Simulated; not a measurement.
**Lattice dynamics of YN (Fm-3m)**

Wanted: phonon frequencies of YN (Fm-3m) and what follows from them.

Program: an electronic-structure code. Level of theory: DFT PBEsol, scalar-relativistic, plane waves, PAW. Results are calculated unless marked as measured.

### Step 1. Set-up

It takes space group Fm-3m (No. 225, cubic). Conventional cell: a = 4.877 Å, b = 4.877 Å, c = 4.877 Å, α = 90.00°, β = 90.00°, γ = 90.00°. Nearest to Y lie 6 N at 2.44 Å. Nearest to N lie 6 Y at 2.44 Å. Farther neighbours and most contacts between anions are not listed.

As a file:

```
Y N
1.0
     0.00000    2.43850    2.43850
     2.43850    0.00000    2.43850
     2.43850    2.43850    0.00000
Y N
1 1
Direct
  0.00000 0.00000 0.00000
  0.50000 0.50000 0.50000
```

### Step 2. Relaxation

Harmonic phonons are second derivatives at a point where the forces vanish, and they are wanted at zero stress, so atoms and cell are relaxed first.

File input.yaml:

```yaml
crystal:
  lattice:
    - [0.0, 2.4385, 2.4385]
    - [2.4385, 0.0, 2.4385]
    - [2.4385, 2.4385, 0.0]
  atoms:
    - { symbol: "Y", position: [0.0, 0.0, 0.0] }
    - { symbol: "N", position: [0.5, 0.5, 0.5] }
kpoints:
  mp_grid: { grid: [12, 12, 12] }
hamiltonian:
  xc: pbesol
scf:
  occupations: { method: gaussian, width: 0.01 }
output:
  forces: true
  stress: true
  eigenvalues: true
  write_density: true
  write_potential: true
  elf: true
  volumetric_format: npy
relax:
  adjacent_minimum: "off"
  f_tol: 0.005
  max_steps: 80
  cell: { stress_tol: 0.05 }
```

The run is started by

```console
$ dft run input.yaml --threads 4 --pin off --max-ram 7168MiB --backend cpu --events-out ev --progress --plain --runs-dir out
```

Numbers of over 12 decimals in the logs are rounded to 6 here.

Log:

```text
Engine: dft, aarch64-unknown-linux-gnu
Pseudopotentials: kind: paw
Pseudopotential: Y, paw, valence charge 11, recommended cutoff 420 eV (normal), Y.paw
Pseudopotential: N, paw, valence charge 5, recommended cutoff 420 eV (normal), N.paw
Functional definition: PBEsol
  exchange = pbesol_x
  correlation = pbesol_c
Crystal: 2 atoms, lattice volume = 29.000 Å³
Basis set: ecut = 420 eV, 537 PW (Γ), exchange–correlation on 48×48×48 points (8 copies of the dense FFT grid, shifted against one another)
Bands: 12, of which v1, the nominal top of the filled ones, is band 8 counted from 1 (7 counted from 0)
Symmetry: 48 space group operations
Space group: Fm-3m (ITA 225), of the structure as read, at distance tolerance 3.1e-5 Å
k-points: 72 of 1728
Non-local potential: Y, projectors of the file, l = 0: 3, l = 1: 2, l = 2: 2, l = 3: 1
Non-local potential: N, projectors of the file, l = 0: 2, l = 1: 2, l = 2: 1
PAW form: soft (Blöchl's): semilocal exchange-correlation on the pseudo side does not see the compensation charge
PAW frozen core: Y, regenerated for the run's functional, and the local potential with it (the file was generated under x = pbe(κ = 0.804, μ = 0.219515), c = pbe(β = 0.066725))
PAW frozen core: N, regenerated for the run's functional, and the local potential with it (the file was generated under x = pbe(κ = 0.804, μ = 0.219515), c = pbe(β = 0.066725))
PAW one-centre angular grid: Y, 590 points (default); XC on 64 Gauss nodes
PAW one-centre angular grid: N, 110 points (default); XC on 64 Gauss nodes
Initial density: superposition of atomic densities (neutral atoms: chi_scale 0, normalization atom), corrected by the library's trained network
Initial wavefunctions: pseudopotential atomic-orbital guess
Functional: x = pbesol(κ = 0.804, μ = 0.123457), c = pbesol(β = 0.046)
SCF iter   1: F=—  HF=-4177.253452 eV  |F-HF|=—  |Δ(HF+E_count)|=         —  Δρ=1.43e-2  dr2=6.99e-2  ethr=1.77e-3  ⟨swp⟩=6.0  Hψ=4649  notcnv=0
preconditioner: auto → none  [insulator: Δε(μ)=0.097 eV  Ē_g=16.910 eV  σ=0.010 eV  W_gap=1.00  n_scr=8 (ndim 8)  ℏωp=25.8 eV  f_vac=0.000  D(μ)=0.00/eV (n_scr^D=0)  ε∞_Penn≈3.3]
SCF iter   2: F=—  HF=-4177.239633 eV  |F-HF|=—  |Δ(HF+E_count)|=   1.38e-2  Δρ=2.57e-3  dr2=2.61e-3  ethr=4.37e-4  ⟨swp⟩=2.0  Hψ=1617  notcnv=0
SCF iter   3: F=—  HF=-4177.239157 eV  |F-HF|=—  |Δ(HF+E_count)|=   4.75e-4  Δρ=5.67e-4  dr2=6.25e-5  ethr=1.63e-5  ⟨swp⟩=2.0  Hψ=1343  notcnv=0
SCF iter   4: F=—  HF=-4177.239162 eV  |F-HF|=—  |Δ(HF+E_count)|=   4.43e-6  Δρ=8.04e-5  dr2=9.56e-7  ethr=3.91e-7  ⟨swp⟩=2.4  Hψ=1201  notcnv=0
iter 5 did not close the SCF: its close was put off for the readings that it lacked (scf_convergence_deferred on its scf_iter line)
SCF iter   5: F=-4177.239162 eV  HF=-4177.239162 eV  |F-HF|=5.96e-9  |Δ(HF+E_count)|=   7.25e-7  Δρ=1.02e-5  dr2=2.43e-8  ethr=5.98e-9  ⟨swp⟩=2.4  Hψ=1415  notcnv=0
SCF iter   6: F=-4177.239162 eV  HF=-4177.239162 eV  |F-HF|=1.17e-10  |Δ(HF+E_count)|=   1.16e-8  Δρ=7.32e-7  dr2=1.57e-10  ethr=1.52e-10  ⟨swp⟩=5.0  Hψ=4246  notcnv=0
SCF 1 converged in 6 iterations: F = -4177.239162 eV  dr2 = 1.57e-10
  greatest PAW one-centre occupation: 0.993 electrons in one spin orbital (limit 2), on the Y atom at site 0 (counted from 0), in its partial waves of l = 0
relax step   1: F+E_penalty+E_count = -4177.23916239 eV  Δ(F+E_penalty+E_count) = +0.000e0 eV  max|allowed force component| = 4.996e-29 eV/Å  Δτ_max = 0.0000 Å  P = -2.130 GPa  Ω = 29.000 Å³  (6 SCF iters, dr2 threshold 1.00e-7 eV, accepted)
Crystal: 2 atoms, lattice volume = 28.244 Å³
Initial density: handed on by an earlier stage of this run
Initial wavefunctions: those handed on with the density
iter 1 solved again at ethr=1.77e-5 eV; its pass at ethr=3.10e-3 eV (dr2=2.83e-3 eV) is discarded
SCF iter   1: F=—  HF=-4177.240598 eV  |F-HF|=—  |Δ(HF+E_count)|=         —  Δρ=3.00e-3  dr2=2.90e-3  ethr=1.77e-5  ⟨swp⟩=1.0  Hψ=6204  notcnv=0
preconditioner: auto → none  [insulator: Δε(μ)=0.087 eV  Ē_g=17.081 eV  σ=0.010 eV  W_gap=1.00  n_scr=8 (ndim 8)  ℏωp=26.1 eV  f_vac=0.000  D(μ)=0.00/eV (n_scr^D=0)  ε∞_Penn≈3.3]
SCF iter   2: F=—  HF=-4177.240028 eV  |F-HF|=—  |Δ(HF+E_count)|=   5.69e-4  Δρ=5.84e-4  dr2=1.28e-4  ethr=1.77e-5  ⟨swp⟩=2.0  Hψ=1324  notcnv=0
SCF iter   3: F=—  HF=-4177.240014 eV  |F-HF|=—  |Δ(HF+E_count)|=   1.47e-5  Δρ=1.13e-4  dr2=2.60e-6  ethr=8.02e-7  ⟨swp⟩=2.0  Hψ=1031  notcnv=0
iter 4 did not close the SCF: its close was put off for the readings that it lacked (scf_convergence_deferred on its scf_iter line)
SCF iter   4: F=-4177.240015 eV  HF=-4177.240015 eV  |F-HF|=5.79e-9  |Δ(HF+E_count)|=   1.11e-6  Δρ=1.09e-5  dr2=1.28e-8  ethr=1.63e-8  ⟨swp⟩=2.2  Hψ=1441  notcnv=0
iter 5 did not close the SCF: its close was put off for the readings that it lacked (scf_convergence_deferred on its scf_iter line)
SCF iter   5: F=-4177.240015 eV  HF=-4177.240015 eV  |F-HF|=2.73e-12  |Δ(HF+E_count)|=   7.58e-9  Δρ=1.30e-6  dr2=1.70e-10  ethr=8.03e-11  ⟨swp⟩=2.8  Hψ=1459  notcnv=0
SCF iter   6: F=-4177.240015 eV  HF=-4177.240015 eV  |F-HF|=1.82e-12  |Δ(HF+E_count)|=  1.09e-11  Δρ=8.36e-8  dr2=1.29e-12  ethr=1.06e-12  ⟨swp⟩=4.0  Hψ=3541  notcnv=0
SCF 2 converged in 6 iterations: F = -4177.240015 eV  dr2 = 1.29e-12
relax step   2: F+E_penalty+E_count = -4177.24001493 eV  Δ(F+E_penalty+E_count) = -8.525e-4 eV  max|allowed force component| = 4.733e-30 eV/Å  Δτ_max = 0.0000 Å  P = +2.484 GPa  Ω = 28.244 Å³  energy of the carried Pulay correction = +1.447e-3 eV  (6 SCF iters, dr2 threshold 2.00e-7 eV, rejected (line search))
Crystal: 2 atoms, lattice volume = 28.646 Å³
iter 1 solved again at ethr=6.03e-6 eV; its pass at ethr=3.10e-3 eV (dr2=9.64e-4 eV) is discarded
SCF iter   1: F=—  HF=-4177.242435 eV  |F-HF|=—  |Δ(HF+E_count)|=         —  Δρ=1.64e-3  dr2=8.83e-4  ethr=6.03e-6  ⟨swp⟩=1.5  Hψ=5779  notcnv=0
preconditioner: auto → none  [insulator: Δε(μ)=0.055 eV  Ē_g=17.004 eV  σ=0.010 eV  W_gap=1.00  n_scr=8 (ndim 8)  ℏωp=26.0 eV  f_vac=0.000  D(μ)=0.00/eV (n_scr^D=0)  ε∞_Penn≈3.3]
SCF iter   2: F=—  HF=-4177.242266 eV  |F-HF|=—  |Δ(HF+E_count)|=   1.69e-4  Δρ=3.20e-4  dr2=3.92e-5  ethr=5.52e-6  ⟨swp⟩=2.0  Hψ=1219  notcnv=0
SCF iter   3: F=—  HF=-4177.242261 eV  |F-HF|=—  |Δ(HF+E_count)|=   4.01e-6  Δρ=6.11e-5  dr2=7.72e-7  ethr=2.45e-7  ⟨swp⟩=2.0  Hψ=1040  notcnv=0
SCF iter   4: F=—  HF=-4177.242263 eV  |F-HF|=—  |Δ(HF+E_count)|=   1.05e-6  Δρ=6.07e-6  dr2=3.99e-9  ethr=4.83e-9  ⟨swp⟩=2.2  Hψ=1437  notcnv=0
SCF iter   5: F=—  HF=-4177.242263 eV  |F-HF|=—  |Δ(HF+E_count)|=   3.39e-9  Δρ=6.66e-7  dr2=4.74e-11  ethr=2.49e-11  ⟨swp⟩=2.1  Hψ=1439  notcnv=0
SCF iter   6: F=-4177.242263 eV  HF=-4177.242263 eV  |F-HF|=9.09e-13  |Δ(HF+E_count)|=  9.09e-13  Δρ=2.28e-8  dr2=5.28e-14  ethr=1.00e-12  ⟨swp⟩=4.9  Hψ=3106  notcnv=0
SCF 3 converged in 6 iterations: F = -4177.242263 eV  dr2 = 5.28e-14
relax step   3: F+E_penalty+E_count = -4177.24226255 eV  Δ(F+E_penalty+E_count) = -3.100e-3 eV  max|allowed force component| = 6.048e-30 eV/Å  Δτ_max = 0.0000 Å  P = -0.046 GPa  Ω = 28.646 Å³  energy of the carried Pulay correction = +6.726e-4 eV  (6 SCF iters, accepted)
[...]
relax step   4: F+E_penalty+E_count = -4177.24161324 eV  Δ(F+E_penalty+E_count) = +6.493e-4 eV  max|allowed force component| = 5.193e-30 eV/Å  Δτ_max = 0.0000 Å  P = -0.083 GPa  Ω = 28.646 Å³  stress off target by 8.30e-2 GPa  SCF on the basis re-selected at this cell (its energy is not comparable with the rows above)  (8 SCF iters)
[...]
relax step   5: F+E_penalty+E_count = -4177.24164261 eV  Δ(F+E_penalty+E_count) = -2.937e-5 eV  max|allowed force component| = 5.489e-30 eV/Å  Δτ_max = 0.0000 Å  P = -0.001 GPa  Ω = 28.633 Å³  energy of the carried Pulay correction = +2.580e-5 eV  (7 SCF iters, accepted)
iter 1 solved again at ethr=4.31e-8 eV; its pass at ethr=3.10e-3 eV (dr2=6.90e-6 eV) is discarded
SCF iter   1: F=—  HF=-4177.241605 eV  |F-HF|=—  |Δ(HF+E_count)|=         —  Δρ=3.29e-6  dr2=8.83e-10  ethr=4.31e-8  ⟨swp⟩=3.0  Hψ=7316  notcnv=0
eigensolver tolerance schedule: the retry pair's looser diagonalisation over-reported the residual by 7820.05 of it (diagonalisation noise at 0.12 of the residual, at the tolerance the schedule requests for it); recorded, not acted on — ethr = c·dr2/N_el stays at c = 1.0e-1
SCF iter   2: F=—  HF=-4177.241606 eV  |F-HF|=—  |Δ(HF+E_count)|=   1.30e-6  Δρ=1.47e-6  dr2=1.34e-10  ethr=5.52e-12  ⟨swp⟩=2.2  Hψ=1464  notcnv=0
iter 3 did not close the SCF: its close was put off for the readings that it lacked (scf_convergence_deferred on its scf_iter line)
SCF iter   3: F=-4177.241606 eV  HF=-4177.241606 eV  |F-HF|=4.64e-11  |Δ(HF+E_count)|=  1.64e-10  Δρ=6.71e-7  dr2=1.77e-11  ethr=1.00e-12  ⟨swp⟩=1.0  Hψ=873  notcnv=0
iter 4 did not close the SCF: its close was put off for the readings that it lacked (scf_convergence_deferred on its scf_iter line)
SCF iter   4: F=-4177.241606 eV  HF=-4177.241606 eV  |F-HF|=0.00e0  |Δ(HF+E_count)|=  4.91e-11  Δρ=4.17e-8  dr2=6.43e-13  ethr=1.00e-12  ⟨swp⟩=1.0  Hψ=864  notcnv=0
iter 5 did not close the SCF: its close was put off for the readings that it lacked (scf_convergence_deferred on its scf_iter line)
SCF iter   5: F=-4177.241606 eV  HF=-4177.241606 eV  |F-HF|=1.82e-12  |Δ(HF+E_count)|=    0.00e0  Δρ=1.06e-8  dr2=3.71e-14  ethr=1.00e-12  ⟨swp⟩=1.0  Hψ=864  notcnv=0
iter 6 did not close the SCF: its close was put off for the readings that it lacked (scf_convergence_deferred on its scf_iter line)
SCF iter   6: F=-4177.241606 eV  HF=-4177.241606 eV  |F-HF|=1.82e-12  |Δ(HF+E_count)|=    0.00e0  Δρ=1.25e-9  dr2=4.99e-16  ethr=1.00e-12  ⟨swp⟩=1.0  Hψ=864  notcnv=0
SCF iter   7: F=-4177.241606 eV  HF=-4177.241606 eV  |F-HF|=1.82e-12  |Δ(HF+E_count)|=  1.82e-12  Δρ=2.78e-10  dr2=2.52e-17  ethr=1.00e-12  ⟨swp⟩=1.8  Hψ=2186  notcnv=0
SCF 6 converged in 7 iterations: F = -4177.241606 eV  dr2 = 2.52e-17
relax step   6: F+E_penalty+E_count = -4177.24160594 eV  Δ(F+E_penalty+E_count) = +3.667e-5 eV  max|allowed force component| = 5.686e-30 eV/Å  Δτ_max = 0.0000 Å  P = -0.002 GPa  Ω = 28.633 Å³  stress off target by 2.21e-3 GPa  SCF on the basis re-selected at this cell (its energy is not comparable with the rows above)  (7 SCF iters)
basis re-selected at this cell: Δ(F+E_penalty+E_count) = +3.667e-5 eV, ΔP = -0.001 GPa vs the last step (what re-selecting the basis moved, of the pressure what is left beyond the Pulay correction that the steps carried, after the strain that the cell walked since its last selection, with what the two solves' SCF thresholds leave and, on support functions, any second-order correction that the steps lacked; it is no m [...]
SCF converged after 7 iterations
Free energy (F): -4177.241606 eV
Harris-Foulkes:  -4177.241606 eV  (|F-HF|=1.82e-12)
Internal energy: -4177.241606 eV  (E = F + TS)
E sigma→0 (E₀):  -4177.241606 eV
Fermi energy:    12.139419 eV
--- Per-component energies (eV) ---
  E_band       = -46.448842
  E_kinetic    = 437.397907
  E_local      = -594.514543  (includes V_loc(G=0)·N_el)
  E_nonlocal   = 96.557941
  E_hartree    = 182.345769
  E_xc         = -233.606550
  E_vxc        = -277.327254  (∫ρ·V_xc dr)
  E_paw        = -2895.465342  (= ΣΔE_a)
  E_vpaw       = -73.254526  (= ΣTr[D̂ρ^β])
  E_aug_tail   = 0.000094  (compensation charges beyond the density's cutoff)
  E_ewald      = -1170.133754
  E_core_change = 0.176872  (= ΣΔE_core)
  E_smearing   = -0.000000  (= −TS)
  E_closure    = 0.000000  (closes the sum)
  Σ components = -4177.241606   (vs F -4177.241606, Δ=0.00e0)
--- Forces (eV/Å), atoms counted from 1 ---
  atom   1  Y     -0.00000000     0.00000000     0.00000000
  atom   2  N      0.00000000     0.00000000     0.00000000
  max |Σ_I F_I| component: 1.07e-29 eV/Å
--- Stress (GPa, compression-positive) ---
       -0.002205      -0.000000      -0.000000
       -0.000000      -0.002205       0.000000
        0.000000       0.000000      -0.002205
  P = ⅓ Tr σ = -0.0022 GPa (-0.022 kbar)
--- Band table (eV; the first three rows and the last of 72) ---
  k-point 0: bands = [... 4 lower, -0.7896, 12.1017, 12.1017, 12.1017, 15.2296, 15.2296, 15.2296, 16.3730]
  k-point 1: bands = [... 4 lower, -0.6580, 11.6374, 11.8470, 11.8470, 15.2886, 15.4086, 15.4086, 16.7892]
  k-point 2: bands = [... 4 lower, -0.3078, 10.6564, 11.2820, 11.2820, 15.4312, 15.8938, 15.8938, 17.7483]
  k-point 71: bands = [... 4 lower, 0.1644, 9.8926, 10.5532, 10.5532, 16.1191, 16.1191, 19.6155, 20.2292]
--- Relaxed structure (4 steps of the walk, 3 accepted, 2 SCFs on fresh bases) ---
  F+E_penalty+E_count = -4177.24160594 eV   max|allowed force component| = 5.686e-30 eV/Å   (the final SCF, on the basis selected at the relaxed cell)
  cell:  # Å, volume = 28.6325 Å³
    - [0, 2.428156, 2.428156]
    - [2.428156, 0, 2.428156]
    - [2.428156, 2.428156, 0.0]
  atoms:
    - { symbol: Y, position: [0, 0, 0] }
    - { symbol: N, position: [0.5, 0.5, 0.5] }
```

Elapsed: 3.1 s, on 4 threads of Arm Neoverse V1, shared host; peak memory 0.33 GiB.

Step by step:

| step | energy less that of the first step (eV) | largest force component (eV/Å) | pressure (GPa) | volume (Å³) |
| --- | --- | --- | --- | --- |
| 1 | 0.0000 | 0.0000 | -2.13 | 29.00 |
| 2 | -0.0009 | 0.0000 | 2.48 | 28.24 |
| 3 | -0.0031 | 0.0000 | -0.05 | 28.65 |
| 4* | -0.0025 | 0.0000 | -0.08 | 28.65 |
| 5 | -0.0025 | 0.0000 | 0.00 | 28.63 |
| 6* | -0.0024 | 0.0000 | 0.00 | 28.63 |

Relaxation steps marked * repeat the geometry before them on a plane-wave basis chosen anew for their cell, so energy and pressure can jump there. Relaxation step 2 was tried and not accepted.

The run keeps the 48 symmetry operations that it works with, so distortions that break them were not tested.

| conventional cell, symmetrised | before | after | change |
| --- | --- | --- | --- |
| a (Å) | 4.877 | 4.856 | -0.4 % |
| b (Å) | 4.877 | 4.856 | -0.4 % |
| c (Å) | 4.877 | 4.856 | -0.4 % |
| volume (Å³/atom) | 14.50 | 14.32 | -1.3 % |

The relaxed structure:

```xyz
2
Lattice="0.0000 2.4282 2.4282 2.4282 0.0000 2.4282 2.4282 2.4282 0.0000" Properties=species:S:1:pos:R:3 pbc="T T T"
Y     0.0000    0.0000    0.0000
N     2.4282    2.4282    2.4282
```

This step gave:

```yaml
pressure: -0.002205 GPa
volume_per_atom: 14.32 Å³
gap_on_the_k_mesh: 0.07552 eV
direct_gap_on_mesh: 0.4496 eV
```

Electrostatic potential energy in the ac plane of the conventional cell at fractional y = 0.000, with atoms of Y and N within 0.2 Å of it. With pseudopotentials it is smooth inside the atoms' cores, unlike the true potential.

Ten even steps from '_' (-48 eV) to '@' (14 eV), each cell a mean:
```
__..++%%@@##..__==@@@@##::__
::==##@@@@@@##**%%@@@@%%++::
**##%%@@@@@@@@@@@@@@@@@@%%##
@@@@@@@@@@@@%%%%%%@@@@@@@@@@
%%@@@@@@%%##++==**%%@@@@@@@@
--**@@@@##==....::**%%@@%%==
__--%%@@**::____..==%%@@**__
__==@@@@##::____..++%%@@##..
**%%@@@@%%++::::==##@@@@@@##
@@@@@@@@@@%%##**##%%@@@@@@@@
%%%%@@@@@@@@@@@@@@@@@@@@@@%%
==**%%@@@@@@@@%%@@@@@@%%##++
..::**%%@@%%==--**@@@@##==..
__..==%%@@**____--%%@@**::__
```
Columns run along a (4.9 Å; values clipped at the 3rd and 97th percentile), rows up along c (4.9 Å), edges of the conventional cell, whose origin can differ from the input's. Atoms in or near the plane, at fractional coordinates: Y at (0.00, 0.00), Y at (0.50, 0.50), N at (0.50, 0.00), N at (0.00, 0.50).

Valence density in the ac plane of the conventional cell at fractional y = 0.000, with atoms of Y and N within 0.2 Å of it. It is the smooth field of the valence electrons, not physical close to the nuclei.

Ten even steps from '0' (0.1 e/Å³) to '9' (3.6 e/Å³), each cell a mean:
```
98301378510169
64100134200026
11000011000001
00000000000000
21000133200001
63101489620025
96201699930148
85101699830137
42000266410013
10000011100001
00000000000000
32000012100013
96200256310148
99301489620169
```
Columns run along a (4.9 Å), rows up along c (4.9 Å), edges of the conventional cell, whose origin can differ from the input's. Atoms in or near the plane, at fractional coordinates: Y at (0.00, 0.00), Y at (0.50, 0.50), N at (0.50, 0.00), N at (0.00, 0.50).

ELF in the ac plane of the conventional cell at fractional y = 0.000, with atoms of Y and N within 0.2 Å of it. It is the smooth field of the valence electrons, not physical close to the nuclei.

Values, 14 rows by 14 columns, each cell a mean:
```
0.66 0.82 0.67 0.24 0.53 0.78 0.56 0.45 0.74 0.71 0.29 0.44 0.81 0.72
0.82 0.77 0.43 0.16 0.47 0.75 0.78 0.78 0.79 0.64 0.25 0.25 0.65 0.81
0.48 0.34 0.14 0.10 0.29 0.47 0.53 0.54 0.50 0.38 0.16 0.10 0.25 0.44
0.31 0.27 0.21 0.12 0.10 0.16 0.24 0.27 0.20 0.12 0.09 0.16 0.25 0.29
0.72 0.69 0.54 0.21 0.14 0.43 0.67 0.71 0.57 0.26 0.12 0.38 0.64 0.71
0.67 0.78 0.69 0.27 0.34 0.77 0.82 0.79 0.82 0.57 0.20 0.50 0.79 0.74
0.24 0.67 0.72 0.31 0.48 0.82 0.66 0.52 0.79 0.71 0.27 0.54 0.78 0.45
0.45 0.74 0.71 0.29 0.44 0.81 0.72 0.66 0.82 0.67 0.24 0.53 0.78 0.56
0.78 0.79 0.64 0.25 0.25 0.65 0.81 0.82 0.77 0.43 0.16 0.47 0.75 0.78
0.54 0.50 0.38 0.16 0.10 0.25 0.44 0.48 0.34 0.14 0.10 0.29 0.47 0.53
0.27 0.20 0.12 0.09 0.16 0.25 0.29 0.31 0.27 0.21 0.12 0.10 0.16 0.24
0.71 0.57 0.26 0.12 0.38 0.64 0.71 0.72 0.69 0.54 0.21 0.14 0.43 0.67
0.79 0.82 0.57 0.20 0.50 0.79 0.74 0.67 0.78 0.69 0.27 0.34 0.77 0.82
0.52 0.79 0.71 0.27 0.54 0.78 0.45 0.24 0.67 0.72 0.31 0.48 0.82 0.66
```
Columns run along a (4.9 Å), rows up along c (4.9 Å), edges of the conventional cell, whose origin can differ from the input's. Atoms in or near the plane, at fractional coordinates: Y at (0.00, 0.00), Y at (0.50, 0.50), N at (0.50, 0.00), N at (0.00, 0.50).

In this step the volume went from 14.50 to 14.32 Å³/atom.

### Step 3. Tight relaxation

Phonons need a cell at rest on their own settings, so the relaxation is repeated with tight tolerances on forces and stress on the k mesh and occupations of the first response run.

input.yaml, the sections that differ from step 2:

```yaml
crystal:
  lattice:
    - [0.0, 2.4281564098, 2.4281564098]
    - [2.4281564098, 0.0, 2.4281564098]
    - [2.4281564098, 2.4281564098, 0.0]
  atoms:
    - { symbol: "Y", position: [0.0, 0.0, 0.0] }
    - { symbol: "N", position: [0.5, 0.5, 0.5] }
output:
  forces: true
  stress: true
  eigenvalues: true
relax:
  adjacent_minimum: "off"
  f_tol: 0.001
  max_steps: 60
  cell: { stress_tol: 0.01 }
# kpoints, hamiltonian, scf: as in step 2
```

Log:

```text
[...]
Crystal: 2 atoms, lattice volume = 28.633 Å³
Basis set: ecut = 420 eV, 537 PW (Γ), exchange–correlation on 48×48×48 points (8 copies of the dense FFT grid, shifted against one another)
Bands: 12, of which v1, the nominal top of the filled ones, is band 8 counted from 1 (7 counted from 0)
Symmetry: 48 space group operations
[...]
k-points: 72 of 1728
[...]
k-point 71: bands = [... 4 lower, 0.1644, 9.8926, 10.5532, 10.5532, 16.1191, 16.1191, 19.6155, 20.2292]
--- Relaxed structure (1 steps of the walk, 1 accepted, 1 SCFs on fresh bases) ---
[...]
cell:  # Å, volume = 28.6325 Å³
    - [0.0, 2.4281564098, 2.4281564098]
    - [2.4281564098, 0.0, 2.4281564098]
    - [2.4281564098, 2.4281564098, 0.0]
  atoms:
    - { symbol: Y, position: [0.0, 0.0, 0.0] }
    - { symbol: N, position: [0.500000, 0.500000, 0.500000] }
[key lines of the parts left out:]
SCF converged after 8 iterations
Free energy (F): -4177.241606 eV
Fermi energy:    12.139419 eV
P = ⅓ Tr σ = -0.0022 GPa (-0.022 kbar)
```

The job ended after 1.2 s (4 threads; peak memory 0.32 GiB).

Little changed from the start: no atom moved by 0.005 Å and no cell edge by 0.1 %.

The forces vanish by symmetry and the pressure is -0.002 GPa, within the tolerances set. The cell now holds 14.32 Å³/atom.

(Continued in part 2 of 3.)

[Logs are printed without paths, hosts, clocks, repeated set-up lines and the standing remarks that a program may print on its own settings, such as how far it seeks lower states.]

[Hosts, paths, dates, database ids (printed as entryN), source tags and the programs' standing remarks are cut or masked in the printed files.]
